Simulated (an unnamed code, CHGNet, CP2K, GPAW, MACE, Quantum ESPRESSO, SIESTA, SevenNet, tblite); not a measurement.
**Pnnm (COD entry) AlH3, size series (24 atoms): one structure in several programs**

Wanted: errors of other methods on Pnnm (COD entry) AlH3, size series (24 atoms). A plane-wave run serves as the reference.

Calculated with Quantum ESPRESSO 7.5; Kohn-Sham DFT, PBE, SSSP efficiency 1.3.0 pseudopotentials, plane waves.

## (1) Set-up

The cell holds 24 atoms: 6 Al and 18 H. Cell: a = 5.381 Å, b = 7.356 Å, c = 5.775 Å, α = 90.0°, β = 90.0°, γ = 90.0°. It derives from AlH3 (Pnnm (measured, COD)), repeated 1×1×1. Pnnm (COD entry) AlH3 (cell 5.381, 7.356, 5.775, 90, 90, 90), 1 x 1 x 1 conventional cells; ideal positions. Then every atom was moved at random, 0.05 Å r.m.s. a Cartesian component (hydrogen 0.6 of that).

## (2) Plane-wave reference

File pw.in:

```
&control
  calculation = 'scf'
  pseudo_dir = './pseudo'
  outdir = './tmp'
  disk_io = 'none'
  tprnfor = .true.
  tstress = .true.
/
&system
  ibrav = 0
  nat = 24
  ntyp = 2
  ecutwfc = 45
  ecutrho = 360
  nosym = .true.
  occupations = 'smearing'
  smearing = 'fd'
  degauss = 0.003675
/
&electrons
  conv_thr = 1.2e-07
  electron_maxstep = 100
  mixing_beta = 0.4
  mixing_mode = 'plain'
  diagonalization = 'david'
/
ATOMIC_SPECIES
Al 26.982 Al.upf
H 1.008 H.upf
CELL_PARAMETERS angstrom
5.38060 0.00000 0.00000
0.00000 7.35550 0.00000
0.00000 0.00000 5.77510
ATOMIC_POSITIONS crystal
Al 0.00569 0.99489 0.50800
Al 0.50171 0.50667 0.01047
Al 0.79400 0.09167 0.99180
Al 0.19264 0.90584 0.98875
Al 0.70472 0.58280 0.51063
Al 0.29282 0.42897 0.50006
H 0.99988 0.49979 0.50379
H 0.50363 0.00103 0.00718
H 0.76011 0.07593 0.32101
H 0.23839 0.92382 0.30964
H 0.74316 0.57601 0.18912
H 0.25688 0.42325 0.18480
[... 8 atom lines left out ...]
H 0.62338 0.27666 0.00462
H 0.38028 0.72319 0.00359
H 0.87890 0.76949 0.50449
H 0.12122 0.22797 0.50049
K_POINTS gamma
```

Run with:

```sh
$ OMP_NUM_THREADS=1 pw.x -in pw.in > output.txt
```

What it wrote:

```text
Program PWSCF
     gamma-point specific algorithms are used
     sticks:   dense  smooth     PW     G-vecs:    dense   smooth      PW
     Sum        4039    2025    505               177839    63007    7879
     bravais-lattice index     =            0
     lattice parameter (alat)  =      10.1679  a.u.
     unit-cell volume          =    1542.4071 (a.u.)^3
     number of atoms/cell      =           24
     number of atomic types    =            2
     number of electrons       =        36.00
     number of Kohn-Sham states=           22
     kinetic-energy cutoff     =      45.0000  Ry
     charge density cutoff     =     360.0000  Ry
     scf convergence threshold =      1.2E-07
     mixing beta               =       0.4000
[... lines left out ...]
     number of k points=     1  Fermi-Dirac smearing, width (Ry)=  0.0037
[... lines left out ...]
     total energy              =    -257.98001874 Ry
[... lines left out ...]
     total energy              =    -257.91585108 Ry
[... lines left out ...]
     total energy              =    -257.94106944 Ry
[... lines left out ...]
     total energy              =    -257.94379017 Ry
[... lines left out ...]
     total energy              =    -257.94379057 Ry
     estimated scf accuracy    <       0.00000028 Ry
     iteration #  9     ecut=    45.00 Ry     beta= 0.40
     End of self-consistent calculation
          k = 0.0000 0.0000 0.0000 (  3940 PWs)   bands (ev):
    -8.2373  -7.1136  -4.7581  -4.5699  -3.9580  -3.7674  -3.2438  -3.0914
    -2.4679  -2.2582  -2.2402  -2.1582  -1.3783  -0.9667  -0.6370  -0.4191
    -0.1623   0.3022   3.9719   4.0824   4.5572   5.2751
     the Fermi energy is     2.1470 ev
!    total energy              =    -257.94379062 Ry
     estimated scf accuracy    <       0.00000002 Ry
     smearing contrib. (-TS)   =       0.00000000 Ry
     internal energy E=F+TS    =    -257.94379062 Ry
     The total energy is F=E-TS. E is the sum of the following terms:
     one-electron contribution =       7.99586284 Ry
     hartree contribution      =       7.71596229 Ry
     xc contribution           =     -28.36437274 Ry
     ewald contribution        =     -37.24650461 Ry
     one-center paw contrib.   =    -208.04473840 Ry
     convergence has been achieved in   9 iterations
     Forces acting on atoms (cartesian axes, Ry/au):
     atom    1 type  1   force =    -0.01743895    0.02394046   -0.03108752
     atom    2 type  1   force =    -0.00523931   -0.02314742   -0.01599068
     atom    3 type  1   force =    -0.04818145    0.01292679    0.02039063
[...]
atom   23 type  2   force =    -0.02386810    0.01621535    0.00041258
     atom   24 type  2   force =     0.03164851   -0.00752795    0.00156910
     Total force =     0.230986     Total SCF correction =     0.000053
     Computing stress (Cartesian axis) and pressure
          total   stress  (Ry/bohr**3)                   (kbar)     P=        1.83
   0.00027729  -0.00005735  -0.00000999           40.79       -8.44       -1.47
  -0.00005735   0.00020843  -0.00000898           -8.44       30.66       -1.32
  -0.00000999  -0.00000898  -0.00044839           -1.47       -1.32      -65.96
     Message from routine punch:
     Nothing written, as per user request (disk_io='none')
```

Run time: 18 s. Hardware: 1 thread of Arm Neoverse V2, shared host; peak memory 0.37 GiB.

Banners, paths, timers and routine set-up lines are dropped from the logs unmarked, and long logs keep their key lines alone; longer cuts are marked.

Numbers from this run:

```
r.m.s. force component                           : 0.6999 eV/Å
longest force                                    : 2.885 eV/Å
pressure                                         : 0.183 GPa
gap (highest filled to lowest empty level) : 3.67 eV
```

## (3) Structure statistics

g(r), total and by pair (bins of 0.2 Å):

```csv
r (Å),total,H-H,H-Al,Al-Al
1.50,0.13,0.00,0.34,0.00
1.70,2.70,0.00,7.20,0.00
1.90,0.92,0.00,2.46,0.00
2.10,0.56,1.00,0.00,0.00
2.30,0.87,1.55,0.00,0.00
2.50,2.12,3.58,0.00,1.61
2.70,0.44,0.79,0.00,0.00
2.90,0.59,0.99,0.10,0.00
3.10,0.67,0.37,0.78,2.63
3.30,0.55,0.36,0.55,2.33
3.50,0.89,0.67,1.09,1.67
3.70,1.84,1.57,2.57,0.00
3.90,1.52,1.09,2.43,0.00
4.10,0.76,0.72,0.96,0.00
4.30,0.94,1.15,0.78,0.00
4.50,0.60,0.85,0.08,1.48
4.70,1.27,1.48,0.71,2.78
4.90,0.90,0.63,1.24,1.28
5.10,0.72,0.74,0.71,0.57
5.30,1.44,1.79,0.72,2.67
5.50,0.84,0.78,0.95,0.68
5.70,0.94,0.94,0.83,1.53
5.90,1.04,0.64,1.81,0.00
6.10,1.11,0.89,1.64,0.00
6.30,1.00,1.19,0.64,1.53
6.50,0.95,1.16,0.76,0.24
6.70,0.89,0.96,0.63,1.80
6.90,1.02,0.62,1.67,0.75
```

Bonds by pair of elements; cutoffs follow the first minimum of g(r), held within bounds set by covalent radii, and pairs that aren't listed don't count as bonded (cutoffs were set anew for this text, so counts can differ from the run's own analysis):

```csv
pair A-B,cutoff (Å),bonds,mean length (Å),spread (Å),shortest (Å),B about A,A about B
H-Al,2.2,36,1.75,0.08,1.58,2,6
```

How many atoms have how many bonded neighbours:

```csv
element,mean,2,6
Al,6,0,6
H,2,18,0
```

## (4) The ladder

The programs:
- CHGNet: machine-learned potential, published weights.
- CP2K 2026.2: Gaussian basis with GTH pseudopotentials and a plane-wave density; labels give functional, basis (MOLOPT sets; SR short-range, UZH the newer set with its own potentials), grid cutoff/relative cutoff and solver (OT: orbital transformation; TRS4, TC2, SIGN: linear-scaling purification with its sparsity filter), or its built-in tight binding.
- GPAW 26.7.0: PAW with atomic orbitals (LCAO), plane waves or a real-space grid of spacing h.
- MACE: machine-learned potential, published weights.
- Quantum ESPRESSO 7.5: plane waves; labels (QE) give functional, pseudopotential set and cutoffs of waves/density.
- SIESTA 5.4.2: numerical atomic orbitals, whose automatically made sets are far from complete, with PseudoDojo norm-conserving potentials that we converted to its format (checked against plane waves on the same files for H, C, O, Si, Ge and Ca alone); labels give functional, basis size, energy shift and mesh cutoff.
- SevenNet: machine-learned potential, published weights.
- tblite 0.8.0: extended tight binding, driven from Python.

All use the same cell and atoms; the electronic-structure runs use the same k-mesh, and an electronic temperature of 580 K (0.05 eV) where levels are smeared.

Differences are against the plane-wave reference, forces as r.m.s. over components; share is that over the reference's r.m.s. force, slope the least-squares factor from reference forces to these. Total energies of different programs have different zeros and aren't compared.

```csv
run,"Δ force, r.m.s. (meV/Å)",share (%),slope,Δ pressure (GPa),Δ gap (eV),cores,CPU time,memory (GiB)
reference,-,-,-,-,-,1,18 s,0.37
CHGNet 0.3.0 potential,310,44.2,0.614,0.422,-,1,-,-
"CP2K BLYP, DZVP-MOLOPT-SR, 450/50 Ry, diagonalisation",138,19.8,1.069,-1.63,0.173,1,-,-
"CP2K GFN1-xTB, diagonalisation",284,40.6,0.965,2.45,-,1,-,-
"CP2K PBE+D4, DZVP-UZH, 450/50 Ry, diagonalisation",15.7,2.24,1.000,-1.87,0.0186,2,-,-
"CP2K PBE, DZVP-MOLOPT-SR, 450/50 Ry, TC2 filter 1e-03, SCF 1e-04 (coarse)",43.5,6.22,1.014,-1.30,-,1,-,-
"CP2K PBE, DZVP-MOLOPT-SR, 450/50 Ry, TC2 filter 1e-06, SCF 1e-06",40.9,5.84,1.023,-1.23,-,1,-,-
"CP2K PBE, DZVP-MOLOPT-SR, 450/50 Ry, TC2 filter 1e-07, SCF 1e-07",40.4,5.78,1.023,-1.23,-,1,-,-
"CP2K PBE, DZVP-MOLOPT-SR, 450/50 Ry, diagonalisation",40.3,5.76,1.023,-1.23,-0.0572,1,-,-
"CP2K PBE, DZVP-UZH, 225/50 Ry, diagonalisation (coarse)",20.1,2.87,1.000,-0.443,0.0186,1,-,-
"CP2K PBE, DZVP-UZH, 315/50 Ry, diagonalisation (coarse)",18.8,2.69,1.000,-0.442,0.0186,1,-,-
"CP2K PBE, DZVP-UZH, 450/30 Ry, diagonalisation (coarse)",18.8,2.69,1.000,-0.442,0.0186,2,-,-
"CP2K PBE, DZVP-UZH, 450/50 Ry, OT DIIS",18.8,2.69,1.000,-0.442,0.0186,2,-,-
"CP2K PBE, DZVP-UZH, 450/50 Ry, diagonalisation",18.8,2.69,1.000,-0.442,0.0186,2,-,-
"CP2K PBE, SZV-MOLOPT-SR, 450/50 Ry, diagonalisation (coarse)",388,55.4,1.417,2.02,-0.669,1,-,-
"CP2K PBE, TZV2P-UZH, 450/50 Ry, diagonalisation",19.4,2.77,0.982,-0.160,0.015,2,-,-
"CP2K PBEsol, PBE potentials, DZVP-UZH, 450/50 Ry, diagonalisation",40.8,5.84,0.988,-0.346,-0.114,2,-,-
"GPAW PBE, LCAO dzp, h 0.2 Å",44.2,6.31,0.987,-,-0.0696,1,-,-
"GPAW PBE, LCAO dzp, h 0.2 Å, other mixer settings",43.8,6.26,0.988,-,-0.0696,1,-,-
"GPAW PBE, LCAO sz(dzp), h 0.2 Å (coarse)",772,110,1.696,-,-0.629,1,-,-
"GPAW PBE, plane waves 450 eV",11.1,1.59,1.005,-0.183,-0.0085,1,-,-
"GPAW RPBE, LCAO dzp, h 0.2 Å",40.9,5.85,1.009,-,0.0836,1,-,-
MACE MP-0b3 medium potential,234,33.5,0.798,0.140,-,1,-,-
"QE PBE+D3(BJ), sssp-1.3.0-efficiency, 45/360 Ry",3.71,0.530,1.002,-1.73,0,1,18 s,0.38
"QE PBE, sssp-1.3.0-efficiency, 45/360 Ry, paro",0.085,0.0121,1.000,3.0e-4,-1.0e-4,1,17 s,0.37
"SIESTA LDA, DZP, shift 0.01 Ry, mesh 300 Ry",69.2,9.89,0.984,-0.597,-0.36,1,-,-
"SIESTA PBE, DZ, shift 0.01 Ry, mesh 300 Ry (coarse)",172,24.5,1.181,2.94,-0.278,1,-,-
"SIESTA PBE, DZP, shift 0.002 Ry, mesh 300 Ry",62.8,8.97,1.035,1.85,-0.0509,1,-,-
"SIESTA PBE, DZP, shift 0.01 Ry, mesh 300 Ry",56.4,8.05,1.038,1.60,-0.0388,1,-,-
"SIESTA PBE, SZP, shift 0.01 Ry, mesh 300 Ry (coarse)",268,38.3,1.125,3.46,-0.169,1,-,-
SevenNet 0 potential,237,33.8,0.785,0.123,-,1,-,-
tblite GFN2-xTB,470,67.2,0.908,4.71,-,1,-,-
```

Rows marked coarse were listed beforehand as settings not expected to be converged; some can still land near the reference.

CPU time is summed over cores on a shared host, where runs went side by side, so it is rough.

Left out of this page: tblite IPEA1-xTB (killed or ended with an error).

Mean charges by element (e), by run and scheme:

```csv
run,scheme,Al,H
"CP2K BLYP, DZVP-MOLOPT-SR, 450/50 Ry, diagonalisation",Mulliken,+0.10,-0.03
"CP2K GFN1-xTB, diagonalisation",Mulliken,+0.71,-0.24
"CP2K PBE+D4, DZVP-UZH, 450/50 Ry, diagonalisation",Mulliken,+0.87,-0.29
"CP2K PBE, DZVP-MOLOPT-SR, 450/50 Ry, TC2 filter 1e-06, SCF 1e-06",Mulliken,-0.02,+0.01
"CP2K PBE, DZVP-MOLOPT-SR, 450/50 Ry, TC2 filter 1e-07, SCF 1e-07",Mulliken,-0.02,+0.01
"CP2K PBE, DZVP-MOLOPT-SR, 450/50 Ry, diagonalisation",Mulliken,-0.02,+0.01
"CP2K PBE, DZVP-UZH, 315/50 Ry, diagonalisation",Mulliken,+0.87,-0.29
"CP2K PBE, DZVP-UZH, 450/50 Ry, OT DIIS",Mulliken,+0.87,-0.29
"CP2K PBE, DZVP-UZH, 450/50 Ry, diagonalisation",Mulliken,+0.87,-0.29
"CP2K PBE, TZV2P-UZH, 450/50 Ry, diagonalisation",Mulliken,+0.59,-0.20
"CP2K PBEsol, PBE potentials, DZVP-UZH, 450/50 Ry, diagonalisation",Mulliken,+0.81,-0.27
"SIESTA LDA, DZP, shift 0.01 Ry, mesh 300 Ry",Hirshfeld,+0.27,-0.09
"SIESTA PBE, DZP, shift 0.002 Ry, mesh 300 Ry",Hirshfeld,+0.30,-0.10
"SIESTA PBE, DZP, shift 0.01 Ry, mesh 300 Ry",Hirshfeld,+0.29,-0.10
tblite GFN2-xTB,Mulliken,+0.34,-0.11
```

Within one program, basis, potentials and functional, energies share a zero. Each run against its twin at the usual cutoff or grid and solver:

```csv
run,twin,Δ energy (meV/atom),"Δ force, r.m.s. (meV/Å)",CPU time over the twin's
"CP2K PBE, DZVP-MOLOPT-SR, 450/50 Ry, TC2 filter 1e-03, SCF 1e-04","DZVP-MOLOPT-SR, 450/50 Ry, diagonalisation",0.158,13.2,-
"CP2K PBE, DZVP-MOLOPT-SR, 450/50 Ry, TC2 filter 1e-06, SCF 1e-06","DZVP-MOLOPT-SR, 450/50 Ry, diagonalisation",0.0097,1.28,-
"CP2K PBE, DZVP-MOLOPT-SR, 450/50 Ry, TC2 filter 1e-07, SCF 1e-07","DZVP-MOLOPT-SR, 450/50 Ry, diagonalisation",0.0033,0.282,-
"CP2K PBE, DZVP-UZH, 225/50 Ry, diagonalisation","DZVP-UZH, 450/50 Ry, diagonalisation",0.0018,7.53,-
"CP2K PBE, DZVP-UZH, 315/50 Ry, diagonalisation","DZVP-UZH, 450/50 Ry, diagonalisation",-8.0e-4,0.135,-
"CP2K PBE, DZVP-UZH, 450/30 Ry, diagonalisation","DZVP-UZH, 450/50 Ry, diagonalisation",0.001,0.016,-
"CP2K PBE, DZVP-UZH, 450/50 Ry, OT DIIS","DZVP-UZH, 450/50 Ry, diagonalisation",0,0.006,-
"GPAW PBE, LCAO dzp, h 0.2 Å, other mixer settings","LCAO dzp, h 0.2 Å",0,0.847,-
"QE PBE, sssp-1.3.0-efficiency, 45/360 Ry, paro","sssp-1.3.0-efficiency, 45/360 Ry",0,0.085,0.96
```

A second geometry, displaced anew (every atom was moved at random, 0.06 Å r.m.s. a Cartesian component (hydrogen 0.6 of that)), gives an energy difference that all programs can be tested on. The reference puts it at -5.634 meV/atom.

```csv
run,energy less the first geometry's (meV/atom),error (meV/atom),force share at the second geometry (%)
"CP2K GFN1-xTB, diagonalisation",-19.98,-14.3,58.8
SevenNet 0 potential,-5.390,0.244,33.2
tblite GFN2-xTB,-6.168,-0.533,66.8
"GPAW PBE, LCAO dzp, h 0.2 Å",-4.071,1.56,6.59
"SIESTA PBE, DZP, shift 0.01 Ry, mesh 300 Ry",-4.830,0.804,7.29
"CP2K PBE, DZVP-UZH, 450/50 Ry, diagonalisation",-6.428,-0.793,3.24
CHGNet 0.3.0 potential,-6.809,-1.17,43.4
MACE MP-0b3 medium potential,-6.841,-1.21,32.5
"CP2K PBE, DZVP-MOLOPT-SR, 450/50 Ry, TC2 filter 1e-03, SCF 1e-04",-6.469,-0.835,6.17
"CP2K PBE, DZVP-MOLOPT-SR, 450/50 Ry, TC2 filter 1e-07, SCF 1e-07",-6.528,-0.894,5.56
"GPAW PBE, plane waves 450 eV",-5.409,0.226,1.48
"CP2K PBE, TZV2P-UZH, 450/50 Ry, diagonalisation",-5.843,-0.209,2.87
"CP2K PBE, DZVP-MOLOPT-SR, 450/50 Ry, diagonalisation",-6.527,-0.892,5.54
"CP2K PBE, SZV-MOLOPT-SR, 450/50 Ry, diagonalisation",-13.87,-8.23,46.0
"CP2K PBE, DZVP-MOLOPT-SR, 450/50 Ry, TC2 filter 1e-06, SCF 1e-06",-6.528,-0.893,5.64
"SIESTA PBE, SZP, shift 0.01 Ry, mesh 300 Ry",-0.6556,4.98,32.2
"CP2K PBE, DZVP-UZH, 450/30 Ry, diagonalisation",-6.428,-0.793,3.24
"GPAW PBE, LCAO sz(dzp), h 0.2 Å",-21.16,-15.5,98.1
"CP2K PBEsol, PBE potentials, DZVP-UZH, 450/50 Ry, diagonalisation",-4.241,1.39,5.32
"SIESTA LDA, DZP, shift 0.01 Ry, mesh 300 Ry",-3.034,2.60,9.12
"CP2K PBE, DZVP-UZH, 315/50 Ry, diagonalisation",-6.428,-0.793,3.25
"CP2K PBE, DZVP-UZH, 225/50 Ry, diagonalisation",-6.431,-0.797,3.45
"SIESTA PBE, DZ, shift 0.01 Ry, mesh 300 Ry",-10.97,-5.34,22.1
"CP2K BLYP, DZVP-MOLOPT-SR, 450/50 Ry, diagonalisation",-11.13,-5.50,18.5
"CP2K PBE+D4, DZVP-UZH, 450/50 Ry, diagonalisation",-6.395,-0.760,3.27
"GPAW PBE, LCAO dzp, h 0.2 Å, other mixer settings",-4.071,1.56,6.55
"QE PBE+D3(BJ), sssp-1.3.0-efficiency, 45/360 Ry",-5.634,4.0e-4,0.511
"QE PBE, sssp-1.3.0-efficiency, 45/360 Ry, paro",-5.634,0,0.0107
"CP2K PBE, DZVP-UZH, 450/50 Ry, OT DIIS",-6.428,-0.793,3.24
"SIESTA PBE, DZP, shift 0.002 Ry, mesh 300 Ry",-4.656,0.978,8.23
"GPAW RPBE, LCAO dzp, h 0.2 Å",-4.493,1.14,6.04
```

## (5) What came out

| Property | Result |
| --- | --- |
| reference r.m.s. force component | 0.700 eV/Å |
| nearest in forces | QE PBE, sssp-1.3.0-efficiency, 45/360 Ry, paro, 0.012 % |
| farthest in forces | GPAW PBE, LCAO sz(dzp), h 0.2 Å (coarse), 110 % |

What this shows: PBE on plane waves or a grid with other potentials, cutoffs or grids, coarse settings apart, differs from the reference by 1.6 % (GPAW PBE, plane waves 450 eV) of the r.m.s. force; this holds the reference's own error, so differences of a few per cent don't tell which side is nearer the exact PBE result. With the reference's own potentials and cutoffs, another solver or threshold moves forces by 0.012 % (QE PBE, sssp-1.3.0-efficiency, 45/360 Ry, paro). The PBE runs in local orbitals, coarse settings apart, differ by 2.7 % (CP2K PBE, DZVP-UZH, 450/50 Ry, OT DIIS) to 9.0 % (SIESTA PBE, DZP, shift 0.002 Ry, mesh 300 Ry); basis, grid and potentials can all enter. Tight binding differs by 41 % (CP2K GFN1-xTB, diagonalisation) to 67 % (tblite GFN2-xTB); it is another model, with fitted parameters of its own, and the xTB methods hold dispersion. Machine-learned potentials differ by 33 % (MACE MP-0b3 medium potential) to 44 % (CHGNet 0.3.0 potential); they were trained on other programs' data. Among those trained on PBE data the slope goes as low as 0.61, which softening far from their training structures can give, though the reference's k-sampling is untested too. In the reference's own program, potentials and cutoffs, a change of model alone moves forces by 0.53 % (QE PBE+D3(BJ), sssp-1.3.0-efficiency, 45/360 Ry). Other rows with another functional or a dispersion term differ by 2.2 % (CP2K PBE+D4, DZVP-UZH, 450/50 Ry, diagonalisation) to 20 % (CP2K BLYP, DZVP-MOLOPT-SR, 450/50 Ry, diagonalisation), which mixes the change of model with differences of basis and potentials, some of them made for another functional. CP2K GFN1-xTB, diagonalisation needed 106 SCF steps. Runs with settings chosen to be coarse differ by 2.7 % (CP2K PBE, DZVP-UZH, 315/50 Ry, diagonalisation) to 110 % (GPAW PBE, LCAO sz(dzp), h 0.2 Å), their programs' other errors included. CP2K PBE, SZV-MOLOPT-SR, 450/50 Ry, diagonalisation stiffens the forces by a factor of 1.42 while following their directions (correlation 0.968); the slopes of the 15 CP2K runs lie between 0.96 and 1.42. At the same functional, gaps differ from the reference's 3.67 eV by between -0.67 and +0.02 eV. These are spacings on the run's k-points, which needn't hold the band edges. In pressure, SIESTA PBE, SZP, shift 0.01 Ry, mesh 300 Ry misses by +3.5 GPa, at the same functional. Charges hang on model, scheme and program or settings: among these rows the mean for Al runs from -0.02 to +0.87 e. With TC2, tightening the sparsity filter from 1e-03 to 1e-07, and the SCF threshold with it, takes the force difference from the cubic solver from 13 to 0.28 meV/Å. The energy difference between the two geometries, -5.63 meV/atom in the reference, is met best by QE PBE+D3(BJ), sssp-1.3.0-efficiency, 45/360 Ry (+0.0004) and QE PBE, sssp-1.3.0-efficiency, 45/360 Ry, paro (+0) and worst by GPAW PBE, LCAO sz(dzp), h 0.2 Å (coarse) (-15.5). In the reference: filled and empty levels are parted by 3.67 eV on the run's k-points; the mesh holds the band edges only if they fold onto it, so the gap at this level can be narrower or closed, while semilocal functionals tend to narrow gaps against experiment. In the reference: By these cutoffs all Al atoms have 6 and all H atoms have 2 bonded neighbours. Periodic xTB results under one method name differ between programs and library versions. The reference's pressure holds the uncorrected Pulay stress of its 45 Ry basis, so small pressure differences, and their order, may be the reference's own error. Machine-learned potentials mimic data converged in k, so the reference's own k-point error enters their differences. The cell is under 6 Å thick along two periodic directions, so every atom has periodic images of itself close by, which move with it and show among its neighbours and in g(r). The reference's stress is far from hydrostatic: its diagonal is 4.1, 3.1, -6.6 GPa, compression counted positive. The electronic-structure runs sample only Γ, in a cell whose shortest periodic width is 5 Å.

[Also dropped from logs without a mark: logging warnings of Python, and SIESTA's first energy breakdown and zero terms.]

[Logs are printed without paths, hosts, clocks, repeated set-up lines and the standing remarks that a program may print on its own settings, such as how far it seeks lower states.]

[Hosts, paths, dates, database ids (printed as entryN), source tags and the programs' standing remarks are cut or masked in the printed files.]
